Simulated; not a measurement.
In doubt: one-shot GW on d or f shells is unsure (in some of the runs), so the values of those runs are not to be relied on.

Consider FeS2 (Marcasite).

The database entry behind the starting cell differs from later determinations by our own check (an axis about 0.6 % short against later determinations), so it need not match the best structure at ambient conditions.

```yaml
crystal:
  lattice:
    - [4.44000, 0.00000, 0.00000]
    - [0.00000, 5.39000, 0.00000]
    - [0.00000, 0.00000, 3.37000]
  atoms:
    - { symbol: Fe, position: [0.00000, 0.00000, 0.00000] }
    - { symbol: Fe, position: [0.50000, 0.50000, 0.50000] }
    - { symbol: S, position: [0.20300, 0.37500, 0.00000] }
    - { symbol: S, position: [0.29700, 0.87500, 0.50000] }
    - { symbol: S, position: [0.79700, 0.62500, 0.00000] }
    - { symbol: S, position: [0.70300, 0.12500, 0.50000] }
```

The cell and positions come from the Crystallography Open Database and are kept as given unless a step says otherwise. PAW set soft_2, made with PBE.

Gaps computed with an electronic-structure code without a self-energy: LDA 0.69 eV, PBE 0.82 eV, PBE0 2.82 eV and DDH-PBE0 1.27 eV. The mean ε∞ by PBE perturbation theory is 20.10.

Estimate the G0W0@PBE gap with 4×4×6 mesh, 638 empty bands, screening to 230 eV, default PAW files.

About 0.71 eV: on its mesh the run moves the gap from 0.92 eV by −0.21 eV. A band edge moves to another state on the way. Among the scalar-relativistic levels given, LDA is nearest (−0.02 eV). One-shot corrections scale roughly with one over ε∞, here 0.05. Bands and cutoff are finite, so the gap is not at the basis limit. The miss can reach some tenths of an eV and take either sign; the mesh is an error of its own. The 4×4×6 mesh is coarse for this cell (its supercell is 18 Å along the shortest edge). The RPA ε∞ on it, from the PBE start, is 18.00, 19.92 and 20.76; such meshes misread the long-range screening, most where the gap is narrow. The runs have no spin polarisation. For a closed low-spin shell that is the natural state; where a d or f shell is open it is a constraint, and the gap is then not the crystal's own. With d states at the gap, one-shot GW leans hard on its start.

Wall times in the study that this comes from, which may hold more runs than are used here (FeS2, 6 atoms, cutoff 420 eV), all on 1 × NVIDIA H100 80GB HBM3 (shared by up to 6 runs) with 3 threads of AMD EPYC 7R13 (Zen 3), shared host:

| run | level | k-mesh | empty bands | screening cutoff | frequencies | wall time |
| --- | --- | --- | --- | --- | --- | --- |
| SCF and bands | PBE | 6×4×8 | – | – | – | 9.8 s |
| G0W0 | PBE | 4×4×6 | 638 | 230 eV | contour deformation | 3.3 min |
| dielectric response | PBE | 6×4×6 | – | – | – | 49 s |
| SCF and bands | PBE0 | 4×4×4 | – | – | – | 23 s |
| SCF and bands | LDA | 6×4×8 | – | – | – | 6.1 s |
| SCF and bands | dielectric-dependent PBE0 | 4×4×4 | – | – | – | 49 s |

[Paths, hosts, dates, memory and timing lines, banners, echoed tables and standing remarks are left out of the program output.]

[Logs are printed without paths, hosts, clocks, repeated set-up lines and the standing remarks that a program may print on its own settings, such as how far it seeks lower states.]

[Runs of the session that timed out or met a known fault of the program may be left out.]

[Cells called generated may have been cut or substituted from an entry of the Crystallography Open Database or the Materials Project.]

[Hosts, paths, dates, database ids (printed as entryN), source tags and the programs' standing remarks are cut or masked in the printed files.]
